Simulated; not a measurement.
# Sc_Si in SiC (F-43m), charge −1, part 2 of 2

One charge state (−1) of a substitutional impurity in SiC (F-43m), run in a cell of 54 host atoms with 1 Si taken out and 1 Sc put in.

Plane-wave PAW DFT, r2SCAN; relaxation and single points of a defect supercell at fixed charge in a uniform background.

So far: The starting structure; Geometry, r2SCAN.

## 3. Levels and charges at this geometry

Level of this step: plane-wave PAW DFT, r2SCAN; single point of a charged defect supercell on the structure relaxed with r2SCAN; PAW set soft_1.

This run also reports how far each state near the gap is spread, and the spin density at the nuclei.

qm1_M2.point/input.yaml reads:

```yaml
crystal:
  checkpoint: "../qm1_M2.relax.run"
  host: checkpoint
total_charge: -1
basis:
  ecutwfc: 500
  xc_grid: 2
hamiltonian:
  xc: r2scan
  pseudopotentials: { kind: paw, paw: { folder: soft_1 } }
kpoints:
  mp_grid: { grid: [2, 2, 2], shift: [0.5, 0.5, 0.5] }
magnetization:
  spin_polarized: true
  initial_magnetization: 2
  spin_locking: { lock_magnetization: hard }
scf:
  occupations: { method: fixed }
  max_iter: 80
output:
  forces: true
  eigenvalues: true
  charged_corrections:
    epsilon: 7.06
    static_epsilon: 10.43
    defect_position: [0.333333, 0.666667, 0.666667]
  eigenstates: { localisation: true }
  populations: true
  efg: {}
  band_densities: [{ bands: [v1, v1] }, { bands: [c1, c1] }]
  write_density: true
  write_potential: true
  volumetric_format: npy
  elf: true
checkpoint:
  read: "../qm1_M2.relax.run"
  write: "../qm1_M2.point.run"
  compress: false
  write_wavefunctions: false
  write_every: 100000
```

Started as:

```sh
$ dft run input.yaml --threads 4 --pin off --max-ram 7536MiB --backend cpu --events-out ev --progress --plain --runs-dir out
```

Numbers of over 12 decimals in the logs are rounded to 6 here.

The log of the run:

```text
[...]
crystal.checkpoint: the structure is that of <dir>, a `relax` run, at its step 6: its result, under r2scan at a charge of -1 e; 54 atoms read, 0 with a starting moment; crystal.structure_sha256 for this input is
[...]
Crystal: 54 atoms, lattice volume = 558.142 Å³
Basis set: ecut = 500 eV, 14163 PW (Γ), exchange–correlation on 144×144×144 points (8 copies of the dense FFT grid, shifted against one another)
Bands: 167, of which v1, the nominal top of the filled ones, is band 112 counted from 1 (111 counted from 0)
Symmetry: 1 space group operations
[...]
k-points: 4 of 8 (time reversal used)
[...]
Stability of the state it starts from, as read at its close in the collinear treatment: not read, because the mixer in use, unlike msr1, does not test its closes by its own steps (another_mixer); its run was given moments
Starting moments: Σ|m| = 2 μB on 54 of 54 sites; this step starts from the density that it was given
[...]
SCF iter   1: F=—  HF=-25552.610100 eV  |F-HF|=—  |Δ(HF+E_count)|=         —  Δρ=6.64e-7 (↑6.48e-7 ↓6.64e-7)  dr2=6.30e-9  dr2_τ=4.71e-11  dr2_m=2.66e-11  M=2.000 μB ∫|m|=2.073 μB  β_m=1.20  ethr=8.91e-12  ⟨swp⟩=3.5  Hψ=3146  notcnv=0
[...]
SCF iter   2: F=-25552.610100 eV  HF=-25552.610100 eV  |F-HF|=1.84e-9  |Δ(HF+E_count)|=   1.43e-9  Δρ=4.87e-7 (↑4.83e-7 ↓4.87e-7)  dr2=3.44e-9  dr2_τ=2.42e-11  dr2_m=2.27e-12  M=2.000 μB ∫|m|=2.073 μB  ethr=2.81e-12  ⟨swp⟩=6.5  Hψ=5881  notcnv=0
SCF 1 converged in 2 iterations: F = -25552.610100 eV  dr2 = 3.44e-9
[...]
this state was not tested for a lower state beside it, because the mixer in use, unlike msr1, does not test its closes by its own steps (another_mixer; see scf.mixing.algorithm and scf.lower_state_search)
SCF converged after 2 iterations
Magnetization: 2.0000 μB (113.0000 up, 111.0000 down)
Absolute magnetization: 2.0753 μB (∫|ρ↑−ρ↓|, with the PAW one-centre terms)
[...]
Per-site moments (μB) at R_I (Å): [(0.00401622, 0.778147), (0.00327271, 0.777655), (0.00396966, 0.777219), [... 51 left out ...]
Free energy (F): -25552.610100 eV
[...]
Internal energy: -25552.610100 eV  (E = F + TS)
E sigma→0 (E₀):  -25552.610100 eV
Fermi energy:    11.117362 (↑ 12.192853, ↓ 9.696674) eV
[...]
--- Forces (eV/Å), atoms counted from 1 ---
  atom   1  Si     0.00207404     0.00044265     0.00023558
  atom   2  C      0.00170679    -0.00237717    -0.00267758
  [... 15 atoms left out ...]
  atom  18  C     -0.00497499    -0.00524821    -0.00110661
  [... 2 atoms left out ...]
  atom  21  Si     0.00053895    -0.00267262    -0.00054564
  [... 8 atoms left out ...]
  atom  30  C      0.00735504    -0.00621031    -0.00251631
  [... 2 atoms left out ...]
  atom  33  Si     0.00711150    -0.00221630    -0.00363071
  atom  34  C      0.00731590    -0.00061242    -0.00727289
  atom  35  Sc    -0.00328219     0.00680648     0.00568287
  atom  36  C      0.00066729    -0.00247359    -0.00170542
  [... 10 atoms left out ...]
  atom  47  Si    -0.00355087     0.00509220    -0.00163583
  [... 3 atoms left out ...]
  atom  51  Si    -0.00382372    -0.00335869     0.00406278
  [... 1 atom left out ...]
  atom  53  Si     0.00126602     0.00108475     0.00271661
  [... 1 atom left out ...]
  max |Σ_I F_I| component: 4.61e-3 eV/Å
--- PAW observables at the nuclei: V_zz in 10²¹ V/m², potentials from the cell's mean, atoms counted from 1 ---
  [... 34 lines on atoms farther from the defect left out ...]
  atom  18  C  V_zz =    +1.867936   η = 0.0113   by run symmetry: allowed
            electrostatic potential = -418.514137 V   contact ρ = 866.983923 e/Å³   contact ρ_s (e/Å³): all electrons +0.544300, valence +0.900838
  [... 4 lines on atoms farther from the defect left out ...]
  atom  21  Si V_zz =    +1.173025   η = 0.5261   by run symmetry: allowed
[...]
atom  30  C  V_zz =    -1.795287   η = 0.0042   by run symmetry: allowed
[...]
atom  33  Si V_zz =    +1.103251   η = 0.5783   by run symmetry: allowed
[...]
atom  34  C  V_zz =    -1.794418   η = 0.0045   by run symmetry: allowed
[...]
atom  35  Sc V_zz =    +2.274990   η = 0.1600   by run symmetry: allowed
[...]
atom  36  C  V_zz =    -1.716216   η = 0.0038   by run symmetry: allowed
[...]
atom  47  Si V_zz =    -1.294709   η = 0.0834   by run symmetry: allowed
[...]
atom  51  Si V_zz =    -1.294437   η = 0.0794   by run symmetry: allowed
[...]
atom  53  Si V_zz =    -1.320536   η = 0.0441   by run symmetry: allowed
[...]
--- Charged-cell corrections in eV (Makov–Payne, q = -1.000 e, ε = 7.060 of the electrons, 10.430 with the ions) ---
[...]
E_corr1          = +0.357746  (monopole, q²α_M/2εL)
  F Makov-Payne    = n/a  (the rows are of the electrons' constant alone; dft place-levels tells what screens the charge)
[...]
--- Band table (eV; the first three rows and the last of 8) ---
[...]
[... further k-points left out ...]
--- Löwdin populations: 54 sites ---
  site symbol       q [e]    m [muB]
     0     Si      2.9680     0.0225
     1      C      4.9759     0.0078
  [... 15 atoms left out ...]
    17      C      4.8624     0.5241
  [... 2 atoms left out ...]
    20     Si      2.9678     0.0210
  [... 8 atoms left out ...]
    29      C      5.0156     0.0458
  [... 2 atoms left out ...]
    32     Si      2.9667     0.0240
    33      C      5.0156     0.0461
    34     Sc     10.0820     0.1960
    35      C      5.0153     0.0649
  [... 10 atoms left out ...]
    46     Si      2.9612     0.0224
  [... 3 atoms left out ...]
    50     Si      2.9612     0.0224
  [... 1 atom left out ...]
    52     Si      2.9612     0.0231
  [... 1 atom left out ...]
  spilling = 0.010389 (of n_electrons = 224.000000)
--- Band densities, each state counted as filled ---
  window                                       electrons  max residual (eV)  cut levels
  bands: [v1, v1]                    1.000000 + 1.000000             1.9e-5           0
  bands: [c1, c1]                    1.000000 + 1.000000             2.1e-5           0
```

It took 46 s on 4 threads of Arm Neoverse V2, shared host; peak memory 2.8 GiB.

States next to the filling edge at the first k-point, on the run's own zero (eigenstates.tsv). The participation number counts the atoms that a state is spread over, of 54; bands count from 0.

| spin | band | energy (eV) | occupation | participation | largest share on | share |
| --- | --- | --- | --- | --- | --- | --- |
| down | 105 | 8.768 | 1.00 | 35.4 | C12 | 0.06 |
| down | 106 | 8.792 | 1.00 | 36.4 | C28 | 0.06 |
| down | 107 | 9.210 | 1.00 | 32.7 | C30 | 0.06 |
| down | 108 | 9.277 | 1.00 | 36.2 | C10 | 0.05 |
| down | 109 | 9.432 | 1.00 | 7.7 | C36 | 0.31 |
| down | 110 | 9.597 | 1.00 | 11.9 | C34 | 0.16 |
| down | 111 | 10.115 | 0.00 | 6.0 | C18 | 0.36 |
| down | 112 | 12.358 | 0.00 | 48.0 | Sc35 | 0.05 |
| down | 113 | 12.442 | 0.00 | 49.5 | Sc35 | 0.04 |
| down | 114 | 12.454 | 0.00 | 49.6 | Sc35 | 0.03 |
| down | 115 | 12.994 | 0.00 | 34.1 | Sc35 | 0.12 |
| up | 107 | 9.070 | 1.00 | 22.3 | C18 | 0.14 |
| up | 108 | 9.170 | 1.00 | 29.9 | C30 | 0.07 |
| up | 109 | 9.248 | 1.00 | 9.9 | C36 | 0.27 |
| up | 110 | 9.405 | 1.00 | 32.0 | Sc35 | 0.06 |
| up | 111 | 9.508 | 1.00 | 14.6 | C34 | 0.14 |
| up | 112 | 12.193 | 1.00 | 46.7 | Sc35 | 0.05 |
| up | 113 | 12.322 | 0.00 | 48.4 | Sc35 | 0.05 |
| up | 114 | 12.339 | 0.00 | 49.0 | Sc35 | 0.04 |
| up | 115 | 12.857 | 0.00 | 35.0 | Sc35 | 0.11 |
| up | 116 | 12.953 | 0.00 | 34.3 | Sc35 | 0.11 |
| up | 117 | 12.960 | 0.00 | 39.3 | Sc35 | 0.09 |

Under r2SCAN at the first k-point of a 2×2×2 shifted mesh, the highest filled state is spin up, spread over 47 of 54 atoms, and the lowest empty one, 2.08 eV below it, is spin down, spread over 6 of 54 atoms.

Löwdin populations of the atoms near the centre, and their excess over far atoms of the same element, which can also hold differences between inequivalent host sites (the log counts sites from 0):

| atom | distance from the centre (Å) | electrons | excess |
| --- | --- | --- | --- |
| Sc35 | 0.10 | 10.082 | - |
| C34 | 2.05 | 5.016 | 0.038 |
| C30 | 2.06 | 5.016 | 0.038 |
| C36 | 2.07 | 5.015 | 0.037 |
| C18 | 2.23 | 4.862 | -0.116 |
| Si51 | 3.08 | 2.961 | -0.005 |
| Si21 | 3.08 | 2.968 | 0.002 |
| Si33 | 3.08 | 2.967 | 0.000 |

The largest moments in the atoms' spheres: C18 0.31, Sc35 0.10, C54 0.05, C50 0.05, C42 0.05, C36 0.04 μB.

Isotropic hyperfine couplings from the contact spin densities (Fermi contact term with core polarisation, no dipolar part), the largest:

| atom | isotope | distance from the centre (Å) | contact spin density (e/Å³) | A (MHz) |
| --- | --- | --- | --- | --- |
| C18 | 13C | 2.23 | 0.544 | 45.3 |
| Sc35 | 45Sc | 0.10 | 0.493 | 39.7 |
| C10 | 13C | 5.65 | 0.207 | 17.2 |
| C54 | 13C | 4.74 | 0.203 | 16.9 |
| C50 | 13C | 4.74 | 0.198 | 16.5 |
| C42 | 13C | 4.74 | 0.197 | 16.4 |
| C20 | 13C | 4.74 | 0.178 | 14.8 |
| C24 | 13C | 4.75 | 0.169 | 14.1 |
| C32 | 13C | 4.74 | 0.169 | 14.1 |
| C16 | 13C | 3.61 | 0.153 | 12.8 |

Spin density in the ac plane at fractional y = 0.667, through the centre, with atoms of Si and Sc within 0.45 Å of it.

Values in units of 1e-2 e/Å³, 13 rows by 16 columns, each cell a mean:
```
-0.2  0.2  0.6  0.6  0.7  0.3  0.1  0.3  0.2  0.3  0.2  0.1  0.4  0.2 -0.1  0.1
 0.1  0.3  1.4  0.8  0.7  0.6  0.1  0.3  0.3  0.3  0.4  0.1  0.4  0.3  0.3  1.5
 0.4  3.4  7.1  2.5  0.9  1.2  0.9  0.3  0.4  0.1  0.7  0.9  0.6  1.5  0.0  0.8
-0.4  1.1  6.8  4.7  3.0  4.5  1.5  0.5  0.2  0.1  0.2  0.9  0.2  1.5  1.5  0.0
 0.0  0.2  1.4  1.6  2.5  7.6  8.5  1.2  0.4  0.5  0.3  0.2  0.3  0.4  1.1  0.6
 0.3  0.3  0.6  0.8  1.0  1.5  1.3  0.7  0.4  0.5  0.5  0.1  0.3  0.4  0.5  0.6
 0.2  0.1  0.2  0.5  0.9  0.9  0.9  0.3  0.3  0.5  0.4  0.1  0.0  0.2  0.4  0.3
 0.0  0.0  0.1  0.1  0.4  0.4  0.1  0.1  0.2  0.3  0.3  0.0  0.0  0.0  0.1  0.2
 0.0  0.1  0.1  0.2  0.2  0.1  0.1  0.4  0.5  0.2  0.1  0.1  0.2  0.2  0.3  0.2
 0.1  0.0  0.2  0.2  0.3  0.2  0.2  0.4  0.4  0.3  0.6  0.6  0.2  0.3  0.4  0.5
 0.2  0.0  0.1  0.2  0.3  0.2  0.2  0.3  0.3  0.3  0.6  0.9  0.1  0.3  0.5  0.5
 0.3  0.1  0.1  0.2  0.2  0.3  0.3  0.2  0.2  0.2  0.2  0.2  0.4  1.7  1.4  0.6
 0.1  0.2  0.2  0.2  0.1  0.1  0.2  0.2  0.2  0.2  0.1  0.0  0.5  1.3  0.9  0.2
```
Columns run along a (9.2 Å), rows up along c (9.2 Å). Atoms in or near the plane, at fractional coordinates: Si at (0.00, 0.01), Si at (0.00, 0.33), Si at (0.00, 0.66), Si at (0.34, 0.00), Si at (0.34, 0.33), Sc at (0.32, 0.67), Si at (0.67, 0.00), Si at (0.67, 0.33), Si at (0.67, 0.67).

ELF of down spins in the ac plane at fractional y = 0.667, through the centre, with atoms of Si and Sc within 0.45 Å of it. It is the smooth field of the valence electrons, not physical close to the nuclei.

Ten even steps from '_' (0.04) to '@' (0.88), each cell a mean:
```
::::--++++==++--::::::--========::::::::========--::
##**++--::....--==****++--..__..--++**++==::__..--++
@@@@@@**::____::**@@@@@@**--____--##@@@@%%==..__::**
%%@@@@%%==______==%%@@@@%%**--..--**%%@@@@##==..::++
%%@@%%##--__::::..++%%%%%%%%##==--**%%%%%%%%##++--**
%%@@@@##::..**##++--++%%%%@@@@**--**@@@@%%%%@@%%====
++@@@@%%--..****++**--**%%@@@@##::--##@@@@%%@@@@++::
--==####==..**++..==**::++%%%%**::--==**%%%%%%%%++--
--::--==--__--##++==##--..--++==::::::::==++==++--::
****++==::____::++****::____..::--++**++==::....::==
%%@@@@##--..____..::--::....____--##@@@@%%==..__..++
%%@@@@%%**--..::==****####++::..--**%%@@@@##==....==
%%%%%%%%%%##==--**%%%%%%@@%%##--==##%%%%%%%%##++--++
%%@@%%##%%@@##--++%%@@%%%%@@@@**--**@@@@##%%@@%%==--
==%%@@%%%%@@%%==::++@@@@%%%%@@##::--##@@@@%%@@@@++::
====##%%##%%%%==----++%%%%##%%##----==**%%##%%%%++--
--::--++====++--::--::==++++++++::::::::======++--::
++**++--......--==**++==--::..::--==**++==::....::==
%%@@@@##--____::**@@@@%%++::____--##@@@@%%==..__..==
##@@@@%%**--..::++%%@@@@%%++::..--**%%@@@@##==....==
%%%%%%%%%%##==--**%%%%%%%%%%**--==##%%%%%%%%%%++--++
%%@@%%##%%@@##--++@@@@%%%%@@@@**--**@@@@##%%@@%%==--
==%%@@%%%%@@@@==::**@@@@%%@@@@##::--##@@@@%%@@@@++::
====##%%##%%%%==----++%%%%##%%##--====##%%####%%++--
```
Columns run along a (9.2 Å), rows up along c (9.2 Å). Atoms in or near the plane, at fractional coordinates: Si at (0.00, 0.01), Si at (0.00, 0.33), Si at (0.00, 0.66), Si at (0.34, 0.00), Si at (0.34, 0.33), Sc at (0.32, 0.67), Si at (0.67, 0.00), Si at (0.67, 0.33), Si at (0.67, 0.67).

ELF in the ac plane at fractional y = 0.667, through the centre, with atoms of Si and Sc within 0.45 Å of it. It is the smooth field of the valence electrons, not physical close to the nuclei.

Ten even steps from '_' (0.05) to '@' (0.87), each cell a mean:
```
::::--++++==++--::::::--========::::::::====--==--::
##**++--::..::--==****++--..__..--++**++==::__..::++
@@@@@@**--____::**@@@@@@**--____--##@@@@%%==..__::**
%%@@@@%%==____..==%%@@@@%%**--..--**%%@@@@##--..::**
%%%%%%%%==__..::..++%%%%%%%%##==--##%%%%%%%%##==--**
%%@@@@%%==..**##++--**%%%%@@@@**--**@@@@##%%@@%%====
++%%@@%%==..****++**--**%%@@@@##::--##@@@@%%@@@@++::
--==####==..**++..==**::++%%%%**::----**%%##%%%%++--
--::--==--__--##++==##--..--++==::::::::==++==++==::
****++==::____::++****::____..::--++**++==::....::==
%%@@@@##--..____..::--::....__..--##@@@@%%==..__..++
%%@@@@%%**--..::==****####++--..--**%%@@@@##==....==
%%%%%%%%%%##==--**%%@@%%@@%%##--==##%%%%%%%%%%++--++
%%@@%%##%%@@##--++%%@@%%%%@@@@**--**@@@@##%%@@%%==--
==%%@@%%%%@@%%==::++@@@@%%%%@@##::--##@@@@%%@@@@++::
====##%%##%%%%==----++%%%%%%%%##----==**%%##%%%%++--
--::--++====++--::--::==**++**++::::::::==++==++==::
++**++--......--==**++==--::..::--++**++==::....::==
%%@@@@##--____::**@@@@%%++::____--##@@@@%%==..__..++
##@@@@%%**--..::++%%@@@@%%++::..--**%%@@@@##==::..==
%%%%%%%%%%##==--**%%%%%%%%%%**--==##%%%%%%%%%%++--++
%%@@%%##@@@@##--++@@@@%%%%@@@@**--**@@@@##%%@@%%==--
==%%@@%%%%@@@@==::**@@@@%%@@@@##::--##@@@@%%@@@@++::
====##%%##%%%%==----++%%%%##%%##--====##%%####%%==--
```
Columns run along a (9.2 Å), rows up along c (9.2 Å). Atoms in or near the plane, at fractional coordinates: Si at (0.00, 0.01), Si at (0.00, 0.33), Si at (0.00, 0.66), Si at (0.34, 0.00), Si at (0.34, 0.33), Sc at (0.32, 0.67), Si at (0.67, 0.00), Si at (0.67, 0.33), Si at (0.67, 0.67).

From the caveats of place-levels on the r2SCAN run of this state at a 2×2×2 shifted mesh, each cut to its opening words:

- charge −1 (2 μB): it parts from the run at its places by a charge that spreads by about 2.7 Å along one vector (1.3 Å or more is wide), by its potential at epsilon 7.06, taken [...]
- charge −1 (2 μB): its alignment with the host at atomic sites is doubtful: the mean over the far sites moves by +0.0616 eV from their farther parts to their nearer, more than [...]
- charge −1 (2 μB): the far atoms show a dipole or second moment of the defect's charge, for which the correction takes or leaves out 0.123 eV: further moments aren't read, and [...]
- charge −1 (2 μB): its moments are held at its close (magnetization.spin_locking), by a field of 1.039 eV a Bohr magneton, and its energy and levels are of the state that this [...]
- charge −1 (2 μB): flagged: stability check not made

## 4. Summary of results

* charge: −1
* total moment: 2.00 μB, locked in the input
* energy over the lowest state of this charge, uncorrected: 1.95 eV
* energy gained in the first finished relaxation of this state as set up: 3.82 eV, from the randomly displaced start
* largest displacement from the ideal sites: 0.34 Å
* neighbours of Sc35: C 2.09, C 2.09, C 2.09, C 2.13, Si 3.05, Si 3.05, Si 3.06, Si 3.08, Si 3.08, Si 3.09, Si 3.09, Si 3.10, Si 3.10 Å
* move of Sc35 off its site: 0.10 Å
* highest filled state at the first k-point: spin up, spread over 47 of 54 atoms
* lowest empty state at the first k-point: 2.08 eV below it, spin down, spread over 6 of 54 atoms

What this shows: At charge −1 the cell relaxes by 3.82 eV from its start (a figure that depends in part on that start) in its first finished relaxation; after the last one (r2SCAN) atoms stand up to 0.34 Å from the ideal sites; at the first k-point the highest filled state is spread over 47 of 54 atoms and the lowest empty one lies 2.08 eV below it. place-levels (r2SCAN) holds charge −1 at 0 μB (lowest) and 2 μB (1.94 eV over the lowest), and puts (0/−1) at 0.50 eV above the valence top, with a gap of 1.71 eV. Another run of this charge, with another spin or start, lies 1.95 eV lower under r2SCAN at a 2×2×2 shifted mesh, so this is not the ground state. The energy fell by 3.817 eV from the randomly displaced start; against the sites as typed, C18 ends farthest off, by 0.34 Å, once the mean shift is taken out. Limits: r2SCAN makes the gap too small and tends to spread out bound carriers.

[Logs are printed without paths, hosts, clocks, repeated set-up lines and the standing remarks that a program may print on its own settings, such as how far it seeks lower states.]

[Hosts, paths, dates, database ids (printed as entryN), source tags and the programs' standing remarks are cut or masked in the printed files.]

[A defect's name tells the site on which it was built; relaxed atoms can leave that site.]

[For some hosts the program warned that the k-mesh of the response run may be too coarse for force constants and the static dielectric constant; such warnings are not shown here.]
